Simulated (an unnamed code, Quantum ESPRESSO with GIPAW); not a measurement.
# Y(OH)3: reducing one 1H shielding tensor by hand

A GIPAW calculation (PBEsol, plane-wave PAW, Quantum ESPRESSO with GIPAW in a patched development version; no macroscopic shape term) gives this shielding tensor, in ppm and Cartesian axes, for one H site of Y(OH)3 (atom 9; bound to O; site symmetry 1):

```
     23.711       -5.164        0.050
     -3.930       18.581       -0.033
      0.044       -0.034       16.688
```

The cell is the P6_3 form of a database entry, atoms relaxed, static and at 0 K.

Shifts follow from reference lines fitted to measured solids with this functional and these files. 1H: δ = (29.71 − σ) / 1.204, zero at TMS, fitted to 11 measured values, from Ca(BH4)2, Ca(OH)2, CsH2PO4, LiBH4, LiH, MgH2, NaH, NaOH and NH4H2PO4, with a scatter of 0.61 ppm r.m.s., with σ taken with the shape term of a sphere (8.0 ppm here). Kinds of site that fitted badly were split off after the misses were seen, so the scatter is that of the points kept.

**Task.** Find the isotropic shielding, the principal values, span and skew, and the reduced anisotropy and asymmetry, and turn them into shifts.

1. The isotropic value is a third of the trace: (23.711 + 18.581 + 16.688) / 3 = 19.66 ppm.

2. Line positions depend to first order on the symmetric part alone, (σ + σᵀ)/2. The antisymmetric part, at most 0.62 ppm here, drops out. Less the isotropic value, the symmetric part is

```
      4.051       -4.547        0.047
     -4.547       -1.079       -0.034
      0.047       -0.034       -2.972
```

3. For this traceless matrix D, let p = tr(D²)/6 = 11.29 and q = det(D)/2 = 37.22. With φ = arccos(q / p^(3/2)) / 3 = 3.75°, the eigenvalues are 2√p cos(φ + 120°·m): 6.71, -2.97 and -3.73. So σ11 = 15.93, σ22 = 16.69 and σ33 = 26.37 ppm.

4. Span Ω = σ33 − σ11 = 10.44 ppm. Skew κ = 3(σ_iso − σ22)/Ω = 0.85.

5. In the Haeberlen order, zz is the value farthest from σ_iso (26.37), yy the nearest (16.69). The reduced anisotropy is σ_zz − σ_iso = 6.71 ppm and η = (σ_yy − σ_xx)/(σ_zz − σ_iso) = 0.11.

6. On the shift scale δ = (29.71 − σ − 7.96) / 1.204: δ_iso = 1.73 ppm, δ11 = 4.84, δ22 = 4.20, δ33 = -3.84 ppm. From the shielding alone, a static powder pattern of a rigid site has its edges at δ11 and δ33 and its peak at δ22; dipolar couplings among these abundant spins would blur it. The line's scatter, 0.61 ppm, is the least error to expect on δ_iso. The slope was fitted to isotropic values, so its use on principal values is an assumption. The sphere's term is a rough estimate taken as isotropic; its anisotropy can move the principal values by a few ppm, most in hexagonal and trigonal cells, where this build's susceptibility is unreliable.

Wall times in the study that this comes from, which may hold more runs than are used here (PBEsol, YH3O3, 14 atoms, k-mesh 3×3×5, cutoff 55 Ry), all on 4 MPI ranks of Arm Neoverse V1, shared host:

| program | run | wall time |
| --- | --- | --- |
| Quantum ESPRESSO's pw.x | SCF | 1.7 min |
| Quantum ESPRESSO's gipaw.x | NMR shieldings | 5.2 min |

Each time is that of one step. Some steps read the files of earlier runs, which need not all be listed here.

[Banner, clock, file and message-heading lines were taken out of the pw.x and gipaw.x logs.]

[Logs are printed without paths, hosts, clocks, repeated set-up lines and the standing remarks that a program may print on its own settings, such as how far it seeks lower states.]

[Hosts, paths, dates, database ids (printed as entryN), source tags and the programs' standing remarks are cut or masked in the printed files.]

[This study's Quantum ESPRESSO runs used a patched development version (8.0dev).]
